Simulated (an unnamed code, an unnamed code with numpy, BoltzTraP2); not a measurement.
# Band extrema and thermoelectric coefficients of YVO4, part 3 of 4

Wanted: the gap, valleys, effective masses and constant-relaxation-time transport of YVO4.

unnamed code; DFT LDA, scalar-relativistic, plane waves, PAW.

So far, gap on the ground-state mesh (eV): step 2 (a first look on a coarse mesh) 3.08; step 3 (relaxing the atoms, k-mesh 6×6×6, smearing width 0.02 eV) 2.89; step 5 (k-mesh 6×6×6, smearing width 0.01 eV, other band count) 2.89.

### 6. Boltzmann transport at constant relaxation time

Boltzmann transport with one relaxation time: doping only moves the chemical potential, and τ drops out of the Seebeck and Hall coefficients.

This step: DFT LDA, scalar-relativistic, plane waves, PAW (unnamed code with numpy post-processing).

This step gave:

```yaml
hole_density_of_states_mass_at_300_k: 6.1 m_e, all valleys
electron_density_of_states_mass_at_300_k: 1.13 m_e, all valleys; rough where light
gap_used: 2.886 eV
```

Rigid bands, constant relaxation time; rows that the mesh does not resolve are left out; y agrees with x. Transport, by row, the first 40 of 48 rows:

```
T (K)  doping (cm^-3, + holes)  mu - E_VBM (eV)  S x (uV/K)  S z (uV/K)  sigma/tau x (1/(Ω m s))  sigma/tau z (1/(Ω m s))  kappa_e/tau x (W/(m K s))  kappa_e/tau z (W/(m K s))  S² sigma/tau x (W/(m K² s))  S² sigma/tau z (W/(m K² s))  R_H, B along z (cm³/C)  Lorenz number (1e-8 V²/K²)  conductivity mass (m_e)  minority/majority carriers  mean S with tau ~ 1/DOS (uV/K)
  300                 -1.00e21            3.174       -35.9       -33.7                  1.76e19                  2.41e19                    1.25e14                    1.70e14                      2.27e10                      2.73e10                -0.00625                        2.36                     1.42                    1.80e-54                           -13.5
  300                 -3.00e20             3.02         -75       -73.7                  5.98e18                  8.46e18                    4.00e13                    5.61e13                      3.37e10                      4.60e10                 -0.0208                        2.22                     1.24                    2.30e-51                           -45.2
  300                 -1.00e20            2.945      -135.1      -134.1                  2.09e18                  2.98e18                    1.28e13                    1.82e13                      3.81e10                      5.37e10                 -0.0625                        2.04                     1.18                    1.30e-49                           -96.5
  300                 -3.00e19            2.894      -222.5      -221.8                  6.40e17                  9.16e17                    3.69e12                    5.23e12                      3.17e10                      4.51e10                  -0.208                        1.91                     1.15                    3.00e-48                          -177.6
  300                 -1.00e19             2.86      -311.9      -311.4                  2.15e17                  3.08e17                    1.21e12                    1.71e12                      2.09e10                      2.98e10                  -0.624                        1.86                     1.15                    3.40e-47                          -264.3
  300                 -3.00e18            2.827      -413.8      -413.3                  6.46e16                  9.25e16                    3.59e11                    5.09e11                      1.11e10                      1.58e10                   -2.08                        1.84                     1.14                    4.10e-46                          -365.1
  300                 -1.00e18            2.798      -507.9      -507.4                  2.15e16                  3.08e16                    1.19e11                    1.69e11                       5.56e9                       7.94e9                   -6.24                        1.84                     1.14                    3.70e-45                          -458.9
  300                 -1.00e17            2.738      -706.1      -705.6                  2.16e15                  3.09e15                    1.19e10                    1.69e10                       1.07e9                       1.54e9                   -62.4                        1.84                     1.14                    3.80e-43                          -656.9
  300                  1.00e17            0.213       902.6       949.9                  8.30e14                  4.18e14                     4.40e9                     2.77e9                       6.76e8                       3.77e8                    61.2                        1.86                     4.07                    3.80e-43                           869.9
  300                  1.00e18           0.1534       704.2       751.5                  8.30e15                  4.18e15                    4.40e10                    2.77e10                       4.12e9                       2.36e9                    6.12                        1.86                     4.07                    3.80e-45                           671.5
  300                  3.00e18            0.125       609.6       656.9                  2.49e16                  1.26e16                    1.32e11                    8.30e10                       9.25e9                       5.41e9                    2.04                        1.86                     4.07                    4.20e-46                           576.9
  300                  1.00e19           0.0936         506       553.1                  8.30e16                  4.19e16                    4.41e11                    2.77e11                      2.12e10                      1.28e10                   0.612                        1.86                     4.07                    3.70e-47                           473.3
  300                  3.00e19           0.0647       411.7       458.6                  2.49e17                  1.26e17                    1.33e12                    8.38e11                      4.21e10                      2.66e10                   0.204                        1.87                     4.07                    4.10e-48                           379.1
  300                  1.00e20           0.0316       309.4       355.3                  8.25e17                  4.30e17                    4.47e12                    2.86e12                      7.90e10                      5.43e10                   0.061                        1.89                     4.06                    3.40e-49                           276.9
  300                  3.00e20          -0.0024         219       262.4                  2.44e18                  1.36e18                    1.38e13                    9.10e12                      1.17e11                      9.34e10                  0.0202                        1.96                     4.06                    3.00e-50                           186.4
  300                  1.00e21          -0.0526       131.2       167.1                  7.81e18                  5.18e18                    4.96e13                    3.57e13                      1.34e11                      1.44e11                 0.00592                        2.16                     4.07                    1.30e-51                              96
  600                 -1.00e21            3.163       -70.3       -66.7                  1.71e19                  2.32e19                    2.23e14                    3.02e14                      8.45e10                      1.03e11                 -0.0063                        2.17                     1.47                    2.80e-27                           -30.3
  600                 -3.00e20            3.002      -134.5      -131.6                  5.76e18                  8.06e18                    6.95e13                    9.52e13                      1.04e11                      1.40e11                 -0.0209                        1.99                     1.29                    2.10e-25                           -89.2
  600                 -1.00e20            2.911        -213      -210.6                  1.99e18                  2.82e18                    2.27e13                    3.13e13                      9.05e10                      1.25e11                 -0.0627                        1.88                     1.24                    3.70e-24                          -163.4
  600                 -3.00e19            2.835      -310.3        -308                  6.07e17                  8.60e17                    6.72e12                    9.28e12                      5.84e10                      8.16e10                  -0.209                        1.83                     1.22                    5.30e-23                          -258.4
  600                 -1.00e19            2.775        -403      -400.8                  2.03e17                  2.88e17                    2.23e12                    3.08e12                      3.30e10                      4.63e10                  -0.627                        1.81                     1.22                    5.10e-22                          -350.3
  600                 -3.00e18            2.711        -506      -503.9                  6.11e16                  8.66e16                    6.67e11                    9.23e11                      1.56e10                      2.20e10                   -2.09                         1.8                     1.22                    5.90e-21                          -453.1
  600                 -1.00e18            2.654      -600.5      -598.4                  2.04e16                  2.89e16                    2.22e11                    3.07e11                       7.34e9                      1.03e10                   -6.27                         1.8                     1.21                    5.30e-20                          -547.4
  600                 -1.00e17            2.535      -798.8      -796.7                  2.04e15                  2.89e15                    2.22e10                    3.07e10                       1.30e9                       1.83e9                   -62.7                         1.8                     1.21                    5.30e-18                          -745.7
  600                  1.00e17           0.4782        1004        1044                  7.51e14                  5.46e14                     8.78e9                     6.68e9                       7.57e8                       5.96e8                    55.2                        1.97                     4.13                    5.30e-18                           953.6
  600                  1.00e18           0.3591       805.7       845.8                  7.51e15                  5.46e15                    8.78e10                    6.68e10                       4.87e9                       3.91e9                    5.52                        1.97                     4.13                    5.30e-20                           755.2
  600                  3.00e18           0.3023       711.1       751.1                  2.25e16                  1.64e16                    2.63e11                    2.00e11                      1.14e10                       9.25e9                    1.84                        1.97                     4.13                    5.90e-21                           660.6
  600                  1.00e19           0.2399       607.4       647.4                  7.51e16                  5.47e16                    8.78e11                    6.68e11                      2.77e10                      2.29e10                   0.552                        1.97                     4.13                    5.30e-22                           556.9
  600                  3.00e19           0.1827         513       552.8                  2.25e17                  1.64e17                    2.63e12                    2.01e12                      5.92e10                      5.02e10                   0.184                        1.97                     4.13                    5.90e-23                           462.5
  600                  1.00e20           0.1192       410.1       449.4                  7.48e17                  5.51e17                    8.79e12                    6.72e12                      1.26e11                      1.11e11                  0.0549                        1.98                     4.13                    5.10e-24                           359.5
  600                  3.00e20           0.0589         318       355.5                  2.23e18                  1.68e18                    2.64e13                    2.04e13                      2.25e11                      2.12e11                  0.0181                        1.99                     4.13                    5.30e-25                           267.2
  600                  1.00e21          -0.0153         223       255.1                  7.26e18                  5.84e18                    8.82e13                    7.01e13                      3.61e11                      3.80e11                 0.00523                        2.02                     4.15                    3.80e-26                             172
  900                 -1.00e21            3.142       -99.4       -97.6                  1.60e19                  2.17e19                    2.70e14                    3.84e14                      1.58e11                      2.06e11                -0.00654                        1.91                     1.57                    5.10e-18                           -48.8
  900                 -3.00e20             2.97      -178.1      -174.9                  5.42e18                  7.50e18                    8.82e13                    1.22e14                      1.72e11                      2.30e11                 -0.0213                        1.81                     1.38                    1.50e-16                          -124.5
  900                 -1.00e20            2.858      -263.4      -260.3                  1.87e18                  2.61e18                    2.96e13                    4.10e13                      1.30e11                      1.77e11                 -0.0637                        1.75                     1.33                    2.00e-15                          -207.9
  900                 -3.00e19            2.755      -363.5      -360.5                  5.69e17                  7.96e17                    8.88e12                    1.23e13                      7.52e10                      1.03e11                  -0.212                        1.73                     1.31                    2.50e-14                          -307.1
  900                 -1.00e19            2.666      -457.2      -454.1                  1.90e17                  2.66e17                    2.96e12                    4.09e12                      3.98e10                      5.50e10                  -0.636                        1.72                     1.31                    2.30e-13                          -400.4
  900                 -3.00e18            2.572      -560.5      -557.5                  5.72e16                  8.01e16                    8.88e11                    1.23e12                      1.80e10                      2.49e10                   -2.12                        1.72                      1.3                    2.60e-12                          -503.6
  900                 -1.00e18            2.486      -655.1      -652.1                  1.91e16                  2.67e16                    2.96e11                    4.09e11                       8.18e9                      1.14e10                   -6.36                        1.72                      1.3                    2.40e-11                          -598.2
  900                 -1.00e17            2.308      -853.5      -850.5                  1.91e15                  2.67e15                    2.96e10                    4.09e10                       1.39e9                       1.93e9                   -63.6                        1.71                      1.3                     2.40e-9                          -796.5
```

Mean of the diagonal. Seebeck coefficient against p-type doping:

```
p-type doping (cm^-3)  300 K (μV/K)  600 K (μV/K)  900 K (μV/K)
               1.0e17           918          1018          1070
               1.0e18           720           819           872
               3.0e18           625           724           777
               1.0e19           522           621           673
               3.0e19           427           526           578
               1.0e20           325           423           475
               3.0e20           234           330           381
               1.0e21           143           234           280
```

The density of states has structure finer than the step of the table below, so its rows give means over 0.2 eV, whole bins alone (the curve runs from -1.5 to 4.38 eV). Peaks (eV: height): -1.06: 20.0, -0.44: 14.4, 3.78: 38.9.

The density of states by energy, zero at the valence-band maximum; means over each step:

energy (eV), density of states (states/eV/cell) and a bar:
```
     -1.4       10.2 ##############
     -1.2        9.4 #############
     -1.0       15.9 ######################
     -0.8       12.4 #################
     -0.6       11.7 ################
     -0.4       11.2 ###############
     -0.2        8.8 ############
      0.0        1.5 ##
      0.2        0.0 
      0.4        0.0 
      0.6        0.0 
      0.8        0.0 
      1.0        0.0 
      1.2        0.0 
      1.4        0.0 
      1.6        0.0 
      1.8        0.0 
      2.0        0.0 
      2.2        0.0 
      2.4        0.0 
      2.6        0.0 
      2.8        0.0 
      3.0        0.5 #
      3.2        1.0 #
      3.4        1.8 ##
      3.6        9.6 #############
      3.8       21.6 ##############################
      4.0        5.6 ########
      4.2        0.2
```

Settings: bands on 10×10×10 points, 669 star functions (5 a point), sums on 63×63×60; no shift of the gap.

The thermal density-of-states mass of electrons, 1.1 mₑ, agrees with 1.1 mₑ from the curvature and the valley count.

Wall times in the study that this comes from, which may hold more runs than are used here (unnamed code, LDA, YVO4, 12 atoms, cutoff 420 eV), all on 4 threads of AMD EPYC (Zen 3), shared host:

| run | k-mesh | dense mesh | wall time |
| --- | --- | --- | --- |
| SCF | 4×4×4 | – | 7.5 s |
| relaxation of atoms | 6×6×6 | – | 75 s |
| SCF, dense-mesh levels and bands, from a saved state | 6×6×6 | 10×10×10 | 45 s |
| SCF and states at listed k-points, from a saved state | 6×6×6 | – | 34 s |

Each time is that of one step. Some steps read the files of earlier runs, which need not all be listed here.

[end of part 3 of 4]

[Launcher and loader lines and one remark on files are left out of these logs.]

[Logs are printed without paths, hosts, clocks, repeated set-up lines and the standing remarks that a program may print on its own settings, such as how far it seeks lower states.]

[Hosts, paths, dates, database ids (printed as entryN), source tags and the programs' standing remarks are cut or masked in the printed files.]
